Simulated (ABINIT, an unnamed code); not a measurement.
# CsCdF3 (Pm-3m): one start, several treatments of the self-energy, part 2 of 2

How much does the gap of CsCdF3 (Pm-3m) depend on the approximation to the self-energy?

ABINIT 10.8.3; LDA and many-body steps on it, plane waves. Known limits of the many-body steps: not at the basis limit; d shell near the gap, gap tends to lie low; no spin-orbit coupling; coarse k mesh.

So far. Step 5 (G0W0, Hybertsen-Louie plasmon pole): Against G0W0 in ABINIT (2×2×2 mesh, 84 bands, screening to 114.3 eV, Godby-Needs plasmon pole), the gap moves by +0.382 eV. Step 6 (G0W0, Engel-Farid plasmon pole): Against G0W0 in ABINIT (2×2×2 mesh, 84 bands, screening to 114.3 eV, Godby-Needs plasmon pole), the gap moves by −0.129 eV.

### Step 7. One-shot Hartree-Fock

This step: one-shot Hartree-Fock on LDA, plane waves, norm-conserving pseudopotentials.

The input, run.abi:

```
acell 3*1.0 Angstrom
rprim 
  4.486810680000 0.000000000000 0.000000000000
  0.000000000000 4.486810680000 0.000000000000
  0.000000000000 0.000000000000 4.486810680000
ntypat 3
znucl 55 48 9
natom 5
typat 1 2 3 3 3
xred 
  0.000000000000 0.000000000000 0.000000000000
  0.500000000000 0.500000000000 0.500000000000
  0.000000000000 0.500000000000 0.500000000000
  0.500000000000 0.000000000000 0.500000000000
  0.500000000000 0.500000000000 0.000000000000
pp_dirpath "pseudos"
pseudos "Cs.upf, Cd.upf, F.upf"
ecut 47
ngkpt 2 2 2
nshiftk 1
shiftk 0 0 0
kptopt 1
chksymbreak 0
istwfk *1
occopt 1
irdwfk 1
optdriver 4
nband 29
gwcalctyp 5
ecutsigx 47
symsigma 1
nkptgw 2
kptgw 
  0.5000000000 0.5000000000 0.5000000000
  0.0000000000 0.0000000000 0.0000000000
bdgw 
  24 28
  23 28
ixc_sigma 40
fftgw 31
indata_prefix "in"
outdata_prefix "out"
tmpdata_prefix "tmp"
```

The run is started by

```sh
> OMP_NUM_THREADS=1 mpirun -n 4 abinit run.abi > log
```

Numbers of over 12 decimals in the logs are rounded to 6 here.

Log:

```text
.Version 10.8.3 of ABINIT. v10.8.2 released Aug 2026.

 Symmetries : space group Pm -3 m (#221); Bravais cP (primitive cubic)
[... echo of the input left out ...]
== DATASET  1 ==================================================================
-   mpi_nproc: 4, omp_nthreads: 1 (-1 if OMP is not activated)

--- !DatasetInfo
iteration_state: {dtset: 1, }
dimensions: {natom: 5, nkpt: 4, mband: 29, nsppol: 1, nspinor: 1, nspden: 1, mpw: 9448, }
cutoff_energies: {ecut:  47.0, pawecutdg:  -1.0, }
[...]
Band     E0 <VxcDFT>   SigX SigC(E0)      Z dSigC/dE  Sig(E)    E-E0       E
[...]
27   9.186  -8.532  -3.718   0.000   1.000   0.000  -3.718   4.814  14.000
       28   9.186  -8.532  -3.718   0.000   1.000   0.000  -3.718   4.814  14.000

== END DATASET(S) ==============================================================
================================================================================

 -outvars: echo values of variables after computation  --------
           etotal      0.0000000000E+00
            nband          29
             nkpt           4
          spgroup         221
 [... the other variables as echoed above ...]

 Calculation completed.
```

Numbers from this step:

- quasiparticle gap on the points computed: 14.99 eV
- starting gap on the mesh: 3.083 eV
- k of the valence top: 0.5, 0.5, 0.5
- k of the conduction bottom: 0, 0, 0
- least direct quasiparticle gap on the computed points: 16.80 eV

Against G0W0 in ABINIT (2×2×2 mesh, 84 bands, screening to 114.3 eV, Godby-Needs plasmon pole), the gap moves by +8.654 eV.

### Step 8. Screening, 2×2×2 mesh, 84 bands, screening to 114.3 eV

This step: RPA screening on LDA, plane waves, norm-conserving pseudopotentials.

run.abi: that of step 7 with these lines changed.

```diff
@@ -26,16 +26,14 @@
 irdwfk 1
-optdriver 4
-nband 29
-gwcalctyp 5
-ecutsigx 47
-symsigma 1
-nkptgw 2
-kptgw 
-  0.5000000000 0.5000000000 0.5000000000
-  0.0000000000 0.0000000000 0.0000000000
-bdgw 
-  24 28
-  23 28
-ixc_sigma 40
-fftgw 31
+optdriver 3
+nband 84
+ecuteps 4.2
+inclvkb 2
+awtr 1
+symchi 1
+gwcalctyp 2
+nfreqre 16
+freqremax 40 eV
+nfreqim 8
+spmeth 1
+nomegasf 120
 indata_prefix "in"
```

Log:

```text
.Version 10.8.3 of ABINIT. v10.8.2 released Aug 2026.

 Symmetries : space group Pm -3 m (#221); Bravais cP (primitive cubic)
[... echo of the input left out ...]
== DATASET  1 ==================================================================
-   mpi_nproc: 4, omp_nthreads: 1 (-1 if OMP is not activated)

--- !DatasetInfo
iteration_state: {dtset: 1, }
dimensions: {natom: 5, nkpt: 4, mband: 84, nsppol: 1, nspinor: 1, nspden: 1, mpw: 9448, }
cutoff_energies: {ecut:  47.0, pawecutdg:  -1.0, }
electrons: {nelect:   5.00000000E+01, charge:   0.00000000E+00, occopt:   1.00000000E+00, tsmear:   1.00000000E-02, }

 SCREENING: Calculation of the susceptibility and dielectric matrices

 Based on a program developped by R.W. Godby, V. Olevano, G. Onida, and L. Reining.
 Incorporated in ABINIT by V. Olevano, G.-M. Rignanese, and M. Torrent.
.Using double precision arithmetic ; gwpc =  8

[... cell and pseudopotentials left out ...]
--------------------------------------------------------------------------------

 ==== K-mesh for the wavefunctions ====
 Number of points in the irreducible wedge :     4
[... list of points left out ...]
 Together with 48 symmetry operations and time-reversal symmetry
 yields     8 points in the full Brillouin Zone.

 ==== Q-mesh for the screening function ====
 Number of points in the irreducible wedge :     4
[... list of points left out ...]
 Together with 48 symmetry operations and time-reversal symmetry
 yields     8 points in the full Brillouin Zone.

 setmesh: FFT mesh size selected  =    36x   36x   36
          total number of points  =        46656

 vcoul_init : cutoff-mode = AUXILIARY_FUNCTION
 q-points for optical limit:   1
     1)      0.000010    0.000020    0.000030

- screening: taking advantage of time-reversal symmetry
- Maximum band index for partially occupied states nbvw = 25
- Remaining bands to be divided among processors   nbcw = 59
- Number of bands treated by each node ~14

 Number of electrons calculated from density =   50.0000; Expected =   50.0000
 average of density, n =  0.082028
 r_s =    1.4277
 omega_plasma =   27.6271 [eV]

 calculating chi0 at frequencies [eV] :
  1    0.000000E+00    0.000000E+00
  2    2.666667E+00    0.000000E+00
  3    5.333333E+00    0.000000E+00
[...]
23    0.000000E+00    7.036148E+01
 24    0.000000E+00    9.906973E+01

--------------------------------------------------------------------------------
  q-point number  1        q = ( 0.000000, 0.000000, 0.000000) [r.l.u.]
--------------------------------------------------------------------------------
[... chi0 elements left out ...]
  [... further frequencies ...]

 No. of calculated frequencies >  15, stop printing
 For q-point:  0.000010 0.000020 0.000030
  dielectric constant =   2.7242
  dielectric constant without local fields =   2.9466

  Average fulfillment of the sum rule on Im[epsilon] for q-point    1 :     33.88  [%]
[... wings left out ...]
  q-point number  2        q = ( 0.500000, 0.000000, 0.000000) [r.l.u.]
--------------------------------------------------------------------------------
[... chi0 elements left out ...]
  [... further frequencies ...]

 No. of calculated frequencies >  15, stop printing
  Average fulfillment of the sum rule on Im[epsilon] for q-point    2 :     41.90  [%]

 [... 2 further q-points ...]
```

This step gave:

```yaml
eps_infinity_with_local_fields_on_this_mesh_along_the_program_s_q_direction: 2.724
the_same_without_local_fields: 2.947
plasma_frequency: 27.63 eV
plane_waves_in_the_screening_matrix: 251
```

### Step 9. G0W0, contour deformation

This step: G0W0 on LDA, plane waves, norm-conserving pseudopotentials.

run.abi: that of step 8 with these lines changed.

```diff
@@ -26,14 +26,16 @@
 irdwfk 1
-optdriver 3
+optdriver 4
 nband 84
+gwcalctyp 2
+ecutsigx 47
+symsigma 1
+nkptgw 2
+kptgw 
+  0.5000000000 0.5000000000 0.5000000000
+  0.0000000000 0.0000000000 0.0000000000
+bdgw 
+  24 28
+  23 28
 ecuteps 4.2
-inclvkb 2
-awtr 1
-symchi 1
-gwcalctyp 2
-nfreqre 16
-freqremax 40 eV
-nfreqim 8
-spmeth 1
-nomegasf 120
+irdscr 1
 indata_prefix "in"
```

Log:

```text
.Version 10.8.3 of ABINIT. v10.8.2 released Aug 2026.

 Symmetries : space group Pm -3 m (#221); Bravais cP (primitive cubic)
[... echo of the input left out ...]
== DATASET  1 ==================================================================
-   mpi_nproc: 4, omp_nthreads: 1 (-1 if OMP is not activated)

--- !DatasetInfo
iteration_state: {dtset: 1, }
dimensions: {natom: 5, nkpt: 4, mband: 84, nsppol: 1, nspinor: 1, nspden: 1, mpw: 9448, }
cutoff_energies: {ecut:  47.0, pawecutdg:  -1.0, }
[...]
Band     E0 <VxcDFT>   SigX SigC(E0)      Z dSigC/dE  Sig(E)    E-E0       E
[...]
28   9.186  -8.532  -3.718  -2.908   0.848  -0.180  -6.916   1.616  10.801
       28   0.000   0.000   0.000   0.000   0.000   0.000   0.000   0.000   0.000

== END DATASET(S) ==============================================================
================================================================================

 -outvars: echo values of variables after computation  --------
           etotal      0.0000000000E+00
            nband          84
             nkpt           4
          spgroup         221
 [... the other variables as echoed above ...]

 Calculation completed.
```

Numbers from this step:

```
G0W0 gap on the points computed              : 6.25 eV
starting gap on the mesh                     : 3.083 eV
k of the valence top                         : 0.5, 0.5, 0.5
k of the conduction bottom                   : 0, 0, 0
least direct G0W0 gap on the computed points : 7.509 eV
```

Against G0W0 in ABINIT (2×2×2 mesh, 84 bands, screening to 114.3 eV, Godby-Needs plasmon pole), the gap moves by −0.085 eV.

### Step 10. Side by side

```tsv
run	mesh	bands	screening cutoff (eV)	DFT gap (eV)	gap on the mesh (eV)	direct (eV)	ε∞ used
G0W0, Godby-Needs plasmon pole	2×2×2	84	114.3	3.083	6.335	7.631	2.70
G0W0, Hybertsen-Louie plasmon pole	2×2×2	84	114.3	3.083	6.717	8.345	2.70
G0W0, Engel-Farid plasmon pole	2×2×2	84	114.3	3.083	6.206	7.594	2.70
one-shot Hartree-Fock	2×2×2	-	-	3.083	14.989	16.798	-
G0W0, contour deformation	2×2×2	84	114.3	3.083	6.250	7.509	2.72
```

### Step 11. Results

- G0W0, Godby-Needs plasmon pole: 6.335 eV
- G0W0, Hybertsen-Louie plasmon pole: 6.717 eV
- G0W0, Engel-Farid plasmon pole: 6.206 eV
- one-shot Hartree-Fock: 14.989 eV
- G0W0, contour deformation: 6.250 eV
- known limits: not at the basis limit; d shell near the gap, gap tends to lie low; no spin-orbit coupling; coarse k mesh

What this shows: G0W0, Hybertsen-Louie plasmon pole: +0.382 eV against G0W0, Godby-Needs plasmon pole. G0W0, Engel-Farid plasmon pole: −0.129 eV against G0W0, Godby-Needs plasmon pole. One-shot Hartree-Fock: +8.654 eV against G0W0, Godby-Needs plasmon pole. G0W0, contour deformation: −0.085 eV against G0W0, Godby-Needs plasmon pole. Bare exchange alone opens the gap to 14.99 eV; against G0W0, correlation takes back 8.65 eV. Bands and cutoff are finite, so the gap is not at the basis limit. The miss can reach some tenths of an eV and take either sign; the mesh is an error of its own. In the G0W0 runs levels were corrected at 2 k points alone, so a gap called «on the mesh» is the least over those, and an edge elsewhere would be missed. The 2×2×2 mesh is coarse for this cell, which bears on the long-range parts of exchange and screening. This is the ideal cubic cell; many perovskites, halides above all, are cubic only on average, and local tilts or off-centring can widen the gap. A d shell, filled or nearly so, lies near the gap. One-shot GW converges very slowly in bands there, not always from below, and on a semilocal start the gap tends to come out low; starts rich in exact exchange can overshoot instead. The many-body steps are scalar-relativistic: spin-orbit coupling is not in them.

[Paths, hosts, dates, memory and timing lines, banners, echoed tables and standing remarks are left out of the program output.]

[Logs are printed without paths, hosts, clocks, repeated set-up lines and the standing remarks that a program may print on its own settings, such as how far it seeks lower states.]

[Runs of the session that timed out or met a known fault of the program may be left out.]

[Hosts, paths, dates, database ids (printed as entryN), source tags and the programs' standing remarks are cut or masked in the printed files.]

[G0W0 gaps are taken among the corrected bands and points alone; a level outside them can change the order at an edge.]

[Where the unnamed code stands beside ABINIT at settings called matched, ABINIT's density can come from a denser mesh and the files from another edition; pairs whose starting gaps differed by over 0.03 eV were left out, so agreement reads better than it is.]
